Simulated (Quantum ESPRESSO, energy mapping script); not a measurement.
## Spin model of FeClO from collinear orders (isotropic strain to volume × 0.97)

How strongly do the moments of FeClO couple under PBE+U (4.5 eV), QE, GBRV? The plan is to run several orders and fit a Heisenberg model.

Program: Quantum ESPRESSO 7.5. Level of theory: PBE with U = 4.5 eV on Fe d, ortho-atomic projectors; plane waves, U on orthogonalised atomic orbitals unless named otherwise, collinear spin, no spin–orbit coupling. Results are calculated unless marked as measured.

This is a report of a sequence of runs, with most program output left out.

The database entry behind the starting cell differs from later determinations by our own check (an axis about 3.3 % short against later determinations), so it need not match the best structure at ambient conditions.

## Step 1: The starting structure

It takes space group Pmmn (No. 59, orthorhombic). The conventional cell has a = 3.267 Å, b = 3.712 Å, c = 7.573 Å, α = 90.00°, β = 90.00°, γ = 90.00°. Nearest to Fe lie 4 O at 1.86 to 2.13 Å and 2 Cl at 2.27 Å. Nearest to Cl lie 2 Fe at 2.27 Å. O has 4 Fe at 1.86 to 2.13 Å nearest. Farther neighbours and most contacts between anions are not listed.

This cell differs from the given one by: isotropic strain to volume × 0.97. Atoms follow the cell and are not relaxed.

The U corrects the self-interaction that lets semilocal functionals spread d and f electrons too far. Its value here is typed, not computed. These runs use Quantum ESPRESSO.

## Step 2: Run 1 (parallel; cell A, 6 atoms)

The parallel order is the zero of energy for this cell and mesh.

The potential files are GBRV's for PBE; pw.x takes the functional from them.

pw.in reads:

```
&control
  calculation = 'scf'
  prefix = 'pw'
  outdir = './tmp/'
  pseudo_dir = './pseudo/'
  verbosity = 'low'
/
&system
  ibrav = 0
  nat = 6
  ntyp = 3
  ecutwfc = 45
  ecutrho = 360
  nbnd = 46
  occupations = 'smearing'
  smearing = 'fd'
  degauss = 0.00367493
  nspin = 2
  starting_magnetization(1) = 0.2500
/
&electrons
  conv_thr = 1.5e-08
  electron_maxstep = 120
  mixing_beta = 0.3
  mixing_mode = 'plain'
/
ATOMIC_SPECIES
  Fe 55.8450 Fe.upf
  Cl 35.4500 Cl.upf
  O 15.9990 O.upf
CELL_PARAMETERS angstrom
  3.26666439 0.00000000 0.00000000
  0.00000000 3.71211862 0.00000000
  0.00000000 0.00000000 7.57272199
ATOMIC_POSITIONS crystal
  Fe 0.00000000 0.50000000 0.09700000
  Fe 0.50000000 0.00000000 0.90300000
  Cl 0.50000000 0.50000000 0.30500000
  Cl 0.00000000 0.00000000 0.69500000
  O 0.50000000 0.50000000 0.91700000
  O 0.00000000 0.00000000 0.08300000
K_POINTS automatic
  6 5 3 0 0 0
HUBBARD {ortho-atomic}
U Fe-3d 4.5
```

Command:

```bash
OMP_NUM_THREADS=1 mpirun -n 4 pw.x -nk 4 -in pw.in > pw.out
```

It took 43 s on 4 MPI ranks of Arm Neoverse V1, shared host; peak memory 0.83 GiB; 2.8 min of CPU time.

Spin moment in the sphere by atom:

```
atom  spin moment in the sphere (μB)
 Fe1                            3.79
 Fe2                            3.79
 Cl3                            0.23
 Cl4                            0.23
  O5                            0.40
  O6                            0.40
```

The run ends ferromagnetic.

## Step 3: Order 2: compensated +−, cell A of 6 atoms

This order reverses 4 of the 4 neighbours at 2.88 Å and 0 of the 2 neighbours at 3.27 Å, counted for an average magnetic atom.

Edit pw.in of step 2 so:

```diff
@@ -10,6 +10,6 @@
   nat = 6
-  ntyp = 3
+  ntyp = 4
   ecutwfc = 45
   ecutrho = 360
-  nbnd = 46
+  nbnd = 41
   occupations = 'smearing'
@@ -19,2 +19,3 @@
   starting_magnetization(1) = 0.2500
+  starting_magnetization(2) = -0.2500
 /
@@ -27,3 +28,4 @@
 ATOMIC_SPECIES
-  Fe 55.8450 Fe.upf
+  Fe1 55.8450 Fe.upf
+  Fe2 55.8450 Fe.upf
   Cl 35.4500 Cl.upf
@@ -35,4 +37,4 @@
 ATOMIC_POSITIONS crystal
-  Fe 0.00000000 0.50000000 0.09700000
-  Fe 0.50000000 0.00000000 0.90300000
+  Fe1 0.00000000 0.50000000 0.09700000
+  Fe2 0.50000000 0.00000000 0.90300000
   Cl 0.50000000 0.50000000 0.30500000
@@ -44,2 +46,3 @@
 HUBBARD {ortho-atomic}
-U Fe-3d 4.5
+U Fe1-3d 4.5
+U Fe2-3d 4.5
```

Run time: 45 s. Hardware: 4 MPI ranks; peak memory 0.82 GiB.

Spin moment in the sphere by atom:

```
atom  spin moment in the sphere (μB)
 Fe1                            3.77
 Fe2                           -3.77
 Cl3                            0.20
 Cl4                           -0.20
  O5                           -0.05
  O6                            0.05
```

The run ends antiferromagnetic, 5.19 meV a magnetic atom below the parallel order of its cell.

## Step 4: Parallel start in cell B (12 atoms)

A new cell needs its own zero of energy.

pw.in reads:

```
&control
  calculation = 'scf'
  prefix = 'pw'
  outdir = './tmp/'
  pseudo_dir = './pseudo/'
  verbosity = 'low'
/
&system
  ibrav = 0
  nat = 12
  ntyp = 3
  ecutwfc = 45
  ecutrho = 360
  nbnd = 87
  occupations = 'smearing'
  smearing = 'fd'
  degauss = 0.00367493
  nspin = 2
  starting_magnetization(1) = 0.2500
/
&electrons
  conv_thr = 3.0e-08
  electron_maxstep = 120
  mixing_beta = 0.3
  mixing_mode = 'plain'
/
ATOMIC_SPECIES
  Fe 55.8450 Fe.upf
  Cl 35.4500 Cl.upf
  O 15.9990 O.upf
CELL_PARAMETERS angstrom
  -3.26666439 3.71211862 0.00000000
  -3.26666439 -3.71211862 0.00000000
  3.26666439 0.00000000 7.57272199
ATOMIC_POSITIONS crystal
  Fe 0.79850000 0.29850000 0.09700000
  Fe 0.29850000 0.79850000 0.09700000
  Fe 0.70150000 0.70150000 0.90300000
  Fe 0.20150000 0.20150000 0.90300000
  Cl 0.65250000 0.15250000 0.30500000
  Cl 0.15250000 0.65250000 0.30500000
  Cl 0.84750000 0.84750000 0.69500000
  Cl 0.34750000 0.34750000 0.69500000
  O 0.95850000 0.45850000 0.91700000
  O 0.45850000 0.95850000 0.91700000
  O 0.54150000 0.54150000 0.08300000
  O 0.04150000 0.04150000 0.08300000
K_POINTS automatic
  4 4 4 0 0 0
HUBBARD {ortho-atomic}
U Fe-3d 4.5
```

Run time: 3 min. Hardware: 4 MPI ranks; peak memory 1.4 GiB.

The run ends ferromagnetic. For each magnetic atom its energy differs from the parallel run of the first cell by -0.11 meV, an error that one common reference would have brought in.

## Step 5: Run 4 (compensated +−+−; cell B, 12 atoms)

This order reverses 2 of the 4 neighbours at 2.88 Å and 2 of the 2 neighbours at 3.27 Å, counted for an average magnetic atom.

Edit pw.in of step 4 so:

```diff
@@ -10,6 +10,6 @@
   nat = 12
-  ntyp = 3
+  ntyp = 4
   ecutwfc = 45
   ecutrho = 360
-  nbnd = 87
+  nbnd = 78
   occupations = 'smearing'
@@ -19,2 +19,3 @@
   starting_magnetization(1) = 0.2500
+  starting_magnetization(2) = -0.2500
 /
@@ -27,3 +28,4 @@
 ATOMIC_SPECIES
-  Fe 55.8450 Fe.upf
+  Fe1 55.8450 Fe.upf
+  Fe2 55.8450 Fe.upf
   Cl 35.4500 Cl.upf
@@ -35,6 +37,6 @@
 ATOMIC_POSITIONS crystal
-  Fe 0.79850000 0.29850000 0.09700000
-  Fe 0.29850000 0.79850000 0.09700000
-  Fe 0.70150000 0.70150000 0.90300000
-  Fe 0.20150000 0.20150000 0.90300000
+  Fe1 0.79850000 0.29850000 0.09700000
+  Fe2 0.29850000 0.79850000 0.09700000
+  Fe1 0.70150000 0.70150000 0.90300000
+  Fe2 0.20150000 0.20150000 0.90300000
   Cl 0.65250000 0.15250000 0.30500000
@@ -50,2 +52,3 @@
 HUBBARD {ortho-atomic}
-U Fe-3d 4.5
+U Fe1-3d 4.5
+U Fe2-3d 4.5
```

Wall time 3.6 min (4 MPI ranks); peak memory 1.5 GiB.

The run ends antiferromagnetic, 164.75 meV a magnetic atom below the parallel order of its cell.

## Step 6: Order 5: uncompensated +++−, cell B of 12 atoms

This order reverses 2 of the 4 neighbours at 2.88 Å and 1 of the 2 neighbours at 3.27 Å, counted for an average magnetic atom.

Edit pw.in of step 5 so:

```diff
@@ -13,3 +13,3 @@
   ecutrho = 360
-  nbnd = 78
+  nbnd = 83
   occupations = 'smearing'
@@ -38,3 +38,3 @@
   Fe1 0.79850000 0.29850000 0.09700000
-  Fe2 0.29850000 0.79850000 0.09700000
+  Fe1 0.29850000 0.79850000 0.09700000
   Fe1 0.70150000 0.70150000 0.90300000
```

The job ended after 2.9 min (4 MPI ranks; peak memory 1.4 GiB; 11 min of CPU time).

The run ends ferrimagnetic, 84.09 meV a magnetic atom below the parallel order of its cell.

## Step 7: The fit

Each energy difference is a sum of couplings weighted by the pairs that the order reverses. A few near shells are fitted to the differences by least squares. Energies are those extrapolated to zero occupation width, not the free energies F.

The orders side by side; each is measured from the parallel order in the same cell and on the same mesh:

```
                       order  atoms  energy (meV a magnetic atom)  moments (μB)  moments kept as typed  opposed neighbours at 2.88, 3.27 Å
          parallel in cell A      6                          0.00          3.79                    yes                                0, 0
    compensated +− in cell A      6                         -5.19          3.77                    yes                                4, 0
          parallel in cell B     12                          0.00          3.79                    yes                                0, 0
  compensated +−+− in cell B     12                       -164.75          3.72                    yes                                2, 2
uncompensated +++− in cell B     12                        -84.09  3.71 to 3.78                    yes                                2, 1
```

Fitted to E = −Σ J e·e over ordered pairs of unit vectors (J > 0 favours parallel moments):

```
 pair  distance (Å)  neighbours  J (meV)
Fe–Fe          2.88           4   -0.659
Fe–Fe          3.27           2    -40.6
```

These orders cannot tell some unfitted shells from fitted ones: the value at 2.88 Å holds J(2.88) + J(5.44) + J(5.99) and the value at 3.27 Å holds J(3.27) + J(3.71); other unfitted shells add to the values wholly or in part. No temperature is drawn.

Limits of this fit: a shell as near as the strongest one is not fixed by these orders, so no temperature is drawn.

## Step 8: Against the first cell

The first set of orders, under PBE+U (4.5 eV), QE, GBRV, isotropic strain to volume × 1, took 52 min of CPU time summed over its finished orders (seed run apart), these 44 min.

```
                                  quantity  this set  first set
J at 2.88 Å (2.90 Å in the first set), meV    -0.659     -0.232
J at 3.27 Å (3.30 Å in the first set), meV     -40.6      -37.0
```

The coupling that led in the first set goes from -37.0 to -40.6 meV.

## Step 9: Summary of results

| Item | Value |
| --- | --- |
| lowest order tried | compensated +−+− in cell B |
| largest fitted value (a combination of shells), Fe–Fe at 3.27 Å | -40.6 meV |

In words: Of the orders tried, FeClO (isotropic strain to volume × 0.97) prefers the order “compensated +−+− in cell B” under PBE+U (4.5 eV), QE, GBRV, with 2 of 4 neighbours at 2.88 Å and 2 of 2 neighbours at 3.27 Å opposed. Orders that were not tried, spirals among them, may lie lower. The largest fitted value is -41 meV, at 3.27 Å. It is a combination of shells that these orders cannot split, so neither its size nor its sign can be laid on that pair alone. The orders also reverse pairs at 3.71 and 5.44 Å, which are not fitted, so the fitted values hold their part too. No fitted order reverses the pairs at 4.94 Å, so their coupling is unknown and is set to zero in the model. The 3 differences hold only 2 independent equations for a pair model, so the fit of 2 couplings has none to spare and its small miss tests the pair form alone. In the fitted orders moments change by up to 2.1 % against the parallel run of the same cell, so their size stays put. A shell as near as the strongest one is not fixed by these orders, so no temperature is given. With a near shell that the orders cannot separate, no temperature is given.

[Logs and program files are shortened in this print: banners, set-up blocks, solver, clock and traceback lines can be left out without a mark of their own.]

[Logs are printed without paths, hosts, clocks, repeated set-up lines and the standing remarks that a program may print on its own settings, such as how far it seeks lower states.]

[Hosts, paths, dates, database ids (printed as entryN), source tags and the programs' standing remarks are cut or masked in the printed files.]

[Where a cell is said to come from a database of computed structures, the database is the Materials Project.]
